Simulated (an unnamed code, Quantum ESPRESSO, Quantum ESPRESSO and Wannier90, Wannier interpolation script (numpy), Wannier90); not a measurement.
# PdPt: spin Hall conductivity from Wannier functions

How well does PdPt turn a charge current into a spin current?

Main program and level: Quantum ESPRESSO and Wannier90; PBE, plane waves, spinors with spin–orbit coupling; Wannier interpolation.

Report form: the programs' logs are mostly left out.

In doubt: a PseudoDojo file used here is known to give poor structures and forces, which bears on pressures, cells, forces and phonons.

## 1. The starting structure

It takes space group R-3m (No. 166, trigonal). Conventional cell: a = 2.767 Å, b = 2.767 Å, c = 13.681 Å, α = 90.00°, β = 90.00°, γ = 120.00°. Nearest to Pd lie 6 Pd at 2.77 Å and 6 Pt at 2.78 Å. Pt has 6 Pt at 2.77 Å and 6 Pd at 2.78 Å nearest. Farther neighbours are not listed.

The cell is taken from the Materials Project. The cell comes from a database of computed structures and need not be a phase that has been made.

## 2. The state with spin–orbit coupling

Without spin–orbit coupling the spin Hall conductivity of a non-magnetic crystal vanishes, so the run uses two-component states. It also sets the energy scale for the windows of the Wannier step.

scf.in reads:

```
&control
  calculation = 'scf', prefix = 'w', outdir = './tmp', pseudo_dir = './pseudo'
/
&system
  ibrav = 0, nat = 2, ntyp = 2
  ecutwfc = 71
  occupations = 'smearing', smearing = 'fd', degauss = 0.003675
  nbnd = 55
  noncolin = .true., lspinorb = .true.
/
&electrons
  conv_thr = 1e-09, mixing_beta = 0.4, mixing_mode = 'plain', electron_maxstep = 100
/
CELL_PARAMETERS angstrom
 1.38340130 0.79870711 4.56036687
 -1.38340130 0.79870711 4.56036687
 0.00000000 -1.59741422 4.56036687
ATOMIC_SPECIES
 Pd 1.0 Pd.upf
 Pt 1.0 Pt.upf
ATOMIC_POSITIONS crystal
 Pd 0.00000000 0.00000000 0.00000000
 Pt 0.50000000 0.50000000 0.50000000
K_POINTS automatic
 9 9 9 0 0 0
```

Launch:

```bash
$ OMP_NUM_THREADS=1 mpirun -n 4 pw.x -nk 4 -in scf.in > scf.out
```

The job ended after 2 min (4 MPI ranks of AMD EPYC 7B13 (Zen 3), shared host; 8.2 min of CPU time).

Read from the output:

| Quantity | Value |
| --- | --- |
| Fermi energy | 21.37 eV |

The run, held to time reversal, converged; its Fermi energy lies at 21.37 eV on this program's zero.

## 3. Reference path

A path that lies mostly off the mesh serves as the test of the interpolation.

bands.in reads:

```
&control
  calculation = 'bands', prefix = 'w', outdir = './tmp', pseudo_dir = './pseudo', verbosity = 'low'
/
&system
  ibrav = 0, nat = 2, ntyp = 2
  ecutwfc = 71
  occupations = 'smearing', smearing = 'fd', degauss = 0.003675
  nbnd = 55
  noncolin = .true., lspinorb = .true.
/
&electrons
  conv_thr = 1e-09, mixing_beta = 0.4, mixing_mode = 'plain', electron_maxstep = 100, diago_full_acc = .true.
/
CELL_PARAMETERS angstrom
 1.38340130 0.79870711 4.56036687
 -1.38340130 0.79870711 4.56036687
 0.00000000 -1.59741422 4.56036687
ATOMIC_SPECIES
 Pd 1.0 Pd.upf
 Pt 1.0 Pt.upf
ATOMIC_POSITIONS crystal
 Pd 0.00000000 0.00000000 0.00000000
 Pt 0.50000000 0.50000000 0.50000000
K_POINTS crystal_b
6
 0.00000000 0.00000000 0.00000000 10
 0.50000000 0.50000000 0.50000000 10
 0.81288376 0.18711624 0.50000000 10
 0.50000000 -0.18711624 0.18711624 10
 0.50000000 0.00000000 0.00000000 10
 0.00000000 0.00000000 0.00000000 10
```

Launch:

```bash
$ OMP_NUM_THREADS=1 mpirun -n 4 pw.x -nk 4 -in bands.in > bands.out
```

The job ended after 42 s (4 MPI ranks).

## 4. States on the Wannier mesh

This interface needs every point of a uniform mesh, without symmetry, and many empty states for the outer window.

nscf.in reads:

```
&control
  calculation = 'nscf', prefix = 'w', outdir = './tmp', pseudo_dir = './pseudo', verbosity = 'low'
/
&system
  ibrav = 0, nat = 2, ntyp = 2
  ecutwfc = 71
  occupations = 'smearing', smearing = 'fd', degauss = 0.003675
  nbnd = 90
  noncolin = .true., lspinorb = .true.
  nosym = .true., noinv = .true.
/
&electrons
  conv_thr = 1e-09, mixing_beta = 0.4, mixing_mode = 'plain', electron_maxstep = 100, diago_full_acc = .true.
/
CELL_PARAMETERS angstrom
 1.38340130 0.79870711 4.56036687
 -1.38340130 0.79870711 4.56036687
 0.00000000 -1.59741422 4.56036687
ATOMIC_SPECIES
 Pd 1.0 Pd.upf
 Pt 1.0 Pt.upf
ATOMIC_POSITIONS crystal
 Pd 0.00000000 0.00000000 0.00000000
 Pt 0.50000000 0.50000000 0.50000000
K_POINTS crystal
216
 0.0000000000 0.0000000000 0.0000000000 0.00462963
 0.0000000000 0.0000000000 0.1666666667 0.00462963
 0.0000000000 0.0000000000 0.3333333333 0.00462963
 ... (the rest of the uniform mesh)
```

Launch:

```bash
$ OMP_NUM_THREADS=1 mpirun -n 4 pw.x -nk 4 -in nscf.in > nscf.out
```

Run time: 5.5 min. Hardware: 4 MPI ranks.

## 5. Overlaps, projections and spin matrices

Overlaps between neighbouring points give spreads and the position operator; the spin matrices serve the spin current.

pw2wan.in reads:

```
&inputpp
  outdir = './tmp', prefix = 'w', seedname = 'w'
  write_mmn = .true., write_amn = .true., write_spn = .true., spn_formatted = .true.
/
```

Launch:

```bash
$ OMP_NUM_THREADS=1 mpirun -n 4 pw2wannier90.x -in pw2wan.in > pw2wannier90.out
```

Elapsed: 75 s, on 4 MPI ranks.

## 6. A changed input

This run tests a mistake that is easy to make.

w.win reads:

```
num_wann = 36
num_bands = 74
exclude_bands = 1-16
dis_win_max = 64.24
dis_froz_max = 45.43
dis_num_iter = 200
dis_conv_tol = 1e-7
dis_mix_ratio = 0.8
num_iter = 200
conv_tol = 1e-6
conv_window = 4
num_print_cycles = 50
guiding_centres = true
spinors = true
spn_formatted = true
write_u_matrices = true
begin projections
f=0.000000,0.000000,0.000000:s;p;d
f=0.500000,0.500000,0.500000:s;p;d
end projections
begin unit_cell_cart
ang
 1.38340130 0.79870711 4.56036687
 -1.38340130 0.79870711 4.56036687
 0.00000000 -1.59741422 4.56036687
end unit_cell_cart
begin atoms_frac
Pd 0.00000000 0.00000000 0.00000000
Pt 0.50000000 0.50000000 0.50000000
end atoms_frac
mp_grid = 6 6 6
begin kpoints
 0.0000000000 0.0000000000 0.0000000000
 0.0000000000 0.0000000000 0.1666666667
 0.0000000000 0.0000000000 0.3333333333
 ... (the rest of the uniform mesh)
end kpoints
```

Launch:

```bash
$ OMP_NUM_THREADS=1 wannier90.x w > wannier90_bad.out
```

The input was rejected at the start.

The program's message: “dis_windows: More states in the frozen window than target WFs”

The fault put into the input: more frozen states than functions.

Every frozen state needs a function of its own, and at some k-point this window holds more states than there are functions. The top of the frozen window has to come down.

## 7. Wannier90

Wannier90 first disentangles the subspace, then fixes the gauge.

w.win: that of step 6 with these lines changed.

```diff
@@ -4,3 +4,3 @@
 dis_win_max = 64.24
-dis_froz_max = 45.43
+dis_froz_max = 24.37
 dis_num_iter = 200
```

Launch:

```bash
$ OMP_NUM_THREADS=1 mpirun -n 4 wannier90.x w > wannier90.out
```

Read from the output:

```
gauge-invariant spread : 27.57 Å²
diagonal spread        : 0.02100 Å²
off-diagonal spread    : 8.154 Å²
total spread           : 35.75 Å²
```

## 8. Check of the interpolation

Before any sum the model is held against the path.

w.win reads:

```
(the same file with)
geninterp = true
```

Launch:

```bash
$ OMP_NUM_THREADS=1 postw90.x w > geninterp.out
```

Wannier model against the run's bands. The electronic bands at the labelled points (eV, zero at the Fermi level; # counts the bands kept):

```
  point    #17    #18    #19    #20    #21    #22    #23    #24
      Γ  -1.33  -1.33  -0.23  -0.23   0.10   0.10   0.22   0.22
halfway  -1.46  -1.46  -1.34  -1.33  -0.58  -0.58  -0.18  -0.18
      T  -1.36  -1.36  -1.35  -1.35  -1.14  -1.14  -0.78  -0.78
halfway  -1.11  -1.11  -0.95  -0.95   0.33   0.33   0.80   0.80
     H2  -0.37  -0.37  -0.07  -0.07   5.35   5.35   6.28   6.28
halfway  -0.48  -0.48  -0.11  -0.11   5.16   5.17   6.17   6.17
     H0  -0.37  -0.37  -0.07  -0.06   5.35   5.35   6.28   6.28
halfway  -0.43  -0.42  -0.33  -0.32   4.16   4.16   4.55   4.55
      L  -0.04  -0.04   0.34   0.34   2.85   2.85   3.78   3.78
halfway  -1.68  -1.68  -0.89  -0.88  -0.47  -0.47   4.58   4.58
      Γ  -1.33  -1.33  -0.23  -0.23   0.10   0.10   0.22   0.22
```

The same for DFT:

| point | #17 | #18 | #19 | #20 | #21 | #22 | #23 | #24 |
| --- | --- | --- | --- | --- | --- | --- | --- | --- |
| Γ | -1.33 | -1.33 | -0.23 | -0.23 | 0.10 | 0.10 | 0.22 | 0.22 |
| T | -1.36 | -1.36 | -1.35 | -1.35 | -1.14 | -1.14 | -0.78 | -0.78 |
| H2 | -0.37 | -0.37 | -0.07 | -0.07 | 5.26 | 5.26 | 5.88 | 5.88 |
| H0 | -0.37 | -0.37 | -0.07 | -0.07 | 5.26 | 5.26 | 5.88 | 5.88 |
| L | -0.04 | -0.04 | 0.34 | 0.34 | 2.85 | 2.85 | 3.65 | 3.65 |
| Γ | -1.33 | -1.33 | -0.23 | -0.23 | 0.10 | 0.10 | 0.22 | 0.22 |

Read from the output:

* miss along the path near the Fermi energy, r.m.s.: 0.0036 eV
* miss along the path near the Fermi energy, largest: 0.0218 eV

## 9. Interpolation on dense meshes

Now the model is summed over the zone. Several meshes show the convergence; the finer ones use the symmetry of the state to skip equivalent points.

A script takes Wannier90's subspace and gauge as they are, with no iterations of its own, and reads the exact spin matrices. Pairs of states closer than 0.02 eV are damped in the spin and orbital sums (the key broadening serves the optics alone). Meshes are rounded to multiples of the Wannier mesh, and the results are averaged over the point group, which imposes its zeros and equalities. 

berry.in reads:

```
seed = w
model = wannier90
reduce_mesh = true
fermi_energy = 21.37107
temperature = 300
threads = 4
electrons = 20
meshes = 18 18 18  42 42 42  66 66 66
outer_window = 12.25 64.24
frozen_window = 12.25 24.37
broadening = 0.2
```

Launch:

```bash
$ python berry.py berry.in
```

The job ended after 49 s (4 threads; peak memory 0.74 GiB).

The model follows the run's bands within 1.5 eV of the Fermi energy to 3.6 meV r.m.s. and 22 meV at worst, inside the 50 and 400 meV that were set as limits.

On the meshes from coarse to fine the spin Hall component z:xy at 300 K reads 2103, 2203 and 2204 (hbar/e) S/cm. The last step changes it by under 1 %, so at the Fermi energy the sum has settled for this model.

T = 300 K, mesh [66, 66, 66]. Table of spin Hall conductivity by shift of the Fermi energy, zero at the neutral filling; values in (hbar/e) S/cm:

```csv
shift of the Fermi energy (eV),z:xy,x:yz,y:zx
-1.50,-229,-263,-273
-1.40,-385,-233,-264
-1.35,-392,-198,-218
-1.25,-88,12,-5.9
-1.20,55.4,82.6,59.5
-1.10,189,140,139
-1.00,269,207,224
-0.95,315,244,274
-0.85,446,345,384
-0.75,574,437,487
-0.70,655,492,546
-0.60,806,637,669
-0.55,912,731,746
-0.45,1218,954,918
-0.35,1686,1286,1212
-0.30,1911,1467,1389
-0.20,2205,1801,1726
-0.10,2295,2020,1871
-0.05,2261,2022,1841
0.00,2204,1930,1754
0.05,2147,1811,1656
0.10,2067,1719,1576
0.20,1838,1516,1395
0.30,1596,1267,1169
0.35,1488,1152,1056
0.45,1305,943,842
0.55,1138,799,668
0.60,1065,757,603
0.70,945,693,535
0.75,879,655,526
0.85,741,572,518
0.95,651,515,493
1.00,617,498,480
1.10,551,465,452
1.20,494,433,426
1.25,471,422,415
1.35,431,400,391
1.40,410,388,380
1.50,375,364,358
```

Lorentzian half width 0.2 eV; sound only where both levels lie in the frozen window. Interband conductivity against photon energy:

| photon energy (eV) | Re xx = Re yy (S/cm) | Re zz (S/cm) |
| --- | --- | --- |
| 0.000 | 4581 | 5439 |
| 0.200 | 5778 | 7354 |
| 0.400 | 7570 | 10143 |
| 0.600 | 8398 | 9684 |
| 0.800 | 8245 | 8760 |
| 1.000 | 7633 | 8132 |
| 1.200 | 6853 | 7524 |
| 1.400 | 6092 | 6868 |
| 1.600 | 5549 | 6270 |
| 1.800 | 5234 | 5839 |
| 2.000 | 5048 | 5580 |
| 2.200 | 4912 | 5389 |
| 2.400 | 4758 | 5116 |
| 2.600 | 4586 | 4869 |
| 2.800 | 4393 | 4595 |
| 3.000 | 4194 | 4113 |
| 3.200 | 4011 | 3782 |
| 3.400 | 3827 | 3553 |
| 3.600 | 3628 | 3354 |
| 3.800 | 3478 | 3192 |
| 4.000 | 3405 | 3060 |
| 4.200 | 3342 | 2952 |
| 4.400 | 3191 | 2864 |
| 4.600 | 3078 | 2824 |
| 4.800 | 3014 | 2801 |
| 5.000 | 2936 | 2734 |
| 5.200 | 2873 | 2648 |
| 5.400 | 2835 | 2573 |
| 5.600 | 2796 | 2523 |
| 5.800 | 2812 | 2529 |
| 6.000 | 2909 | 2587 |

## 10. Spin Hall conductivity by postw90

postw90 gives one component by its own formula, as a check of size and sign.

w.win reads:

```
(the same file with)
berry = true
berry_task = shc
shc_method = qiao
berry_kmesh = 18 18 18
shc_alpha = 1
shc_beta = 2
shc_gamma = 3
kubo_adpt_smr = false
kubo_smr_fixed_en_width = 0.05
fermi_energy_min = 20.3711
fermi_energy_max = 22.3711
fermi_energy_step = 0.1
```

Launch:

```bash
$ OMP_NUM_THREADS=1 mpirun -n 4 postw90.x w > shc.out
```

T = 0 K, mesh [18, 18, 18]. Spin Hall conductivity, z:xy against shift of the Fermi energy, zero at the Fermi energy typed for the model:

| shift of the Fermi energy (eV) | spin Hall conductivity, z:xy ((hbar/e) S/cm) |
| --- | --- |
| -1.000 | 160 |
| -0.900 | 467 |
| -0.800 | 1229 |
| -0.700 | 389 |
| -0.600 | 624 |
| -0.500 | 1029 |
| -0.400 | 1260 |
| -0.300 | 2282 |
| -0.200 | 2734 |
| -0.100 | 2523 |
| 0.000 | 2526 |
| 0.100 | 2827 |
| 0.200 | 3802 |
| 0.300 | 1477 |
| 0.400 | 1236 |
| 0.500 | 1008 |
| 0.600 | 981 |
| 0.700 | 818 |
| 0.800 | 653 |
| 0.900 | 653 |
| 1.000 | 593 |

The scan is centred on the Fermi energy typed for the model. At zero temperature and on this coarse mesh it is a rough check: at zero shift it gives 2526, and the dense sum at 300 K gave 2204 for this component. The two also damp close pairs of states differently (0.05 and 0.02 eV), which matters where spin–orbit splittings are that small.

## 11. Size in conductance quanta

The volume an atom is 15.12 Å³, and its cube root, d = 2.47 Å, serves as a length scale. One conductance quantum over that length gives (e²/h)/d = 3.874×10⁻⁵ S / 2.47×10⁻⁸ cm = 1568 S/cm. The computed 2204 (ħ/e) × S/cm is 1.41 of that. For a sample with a resistivity of 50 μΩ cm (σ = 2×10⁴ S/cm, a value assumed for the example) the spin Hall angle, θ = (2e/ħ) σ_s/σ, would be 2 × 2204/20000 = 22 %; authors who leave out the factor 2 quote half of that.

## 12. Results

```yaml
spin_hall_conductivity_z_xy_spin_current_field_at_300_k: 2204 (hbar/e) S/cm
wannier_functions: 36, miss along the path 3.6 meV r.m.s. near the Fermi energy
```

**Reading.** The spin Hall conductivity z:xy is 2204 (hbar/e) S/cm, of the size found in the strongest spin Hall conductors. Within ±1.0 eV this spin Hall component is largest in size, about 2295, with the Fermi energy shifted by -0.10 eV; away from zero shift the mesh wasn't checked. Along the transition series the intrinsic spin Hall conductivity tends to be negative up to about seven s and d electrons an atom and positive beyond, following the sign of L·S. This crystal has 10, and its sign follows the trend. Only the intrinsic part is computed; wherever there are carriers, scattering adds side-jump and skew parts of either sign. The cell comes from a database of computed structures and need not be a phase that has been made.

[Logs and program files are shortened in this print: banners, set-up blocks, solver, clock and traceback lines can be left out without a mark of their own.]

[Logs are printed without paths, hosts, clocks, repeated set-up lines and the standing remarks that a program may print on its own settings, such as how far it seeks lower states.]

[Hosts, paths, dates, database ids (printed as entryN), source tags and the programs' standing remarks are cut or masked in the printed files.]

[Where a cell is said to come from a database of computed structures, the database is the Materials Project.]

[Lattice constants of own cells that a recipe calls measured were typed without a cited source.]

[This study's Quantum ESPRESSO runs used version 7.5.]
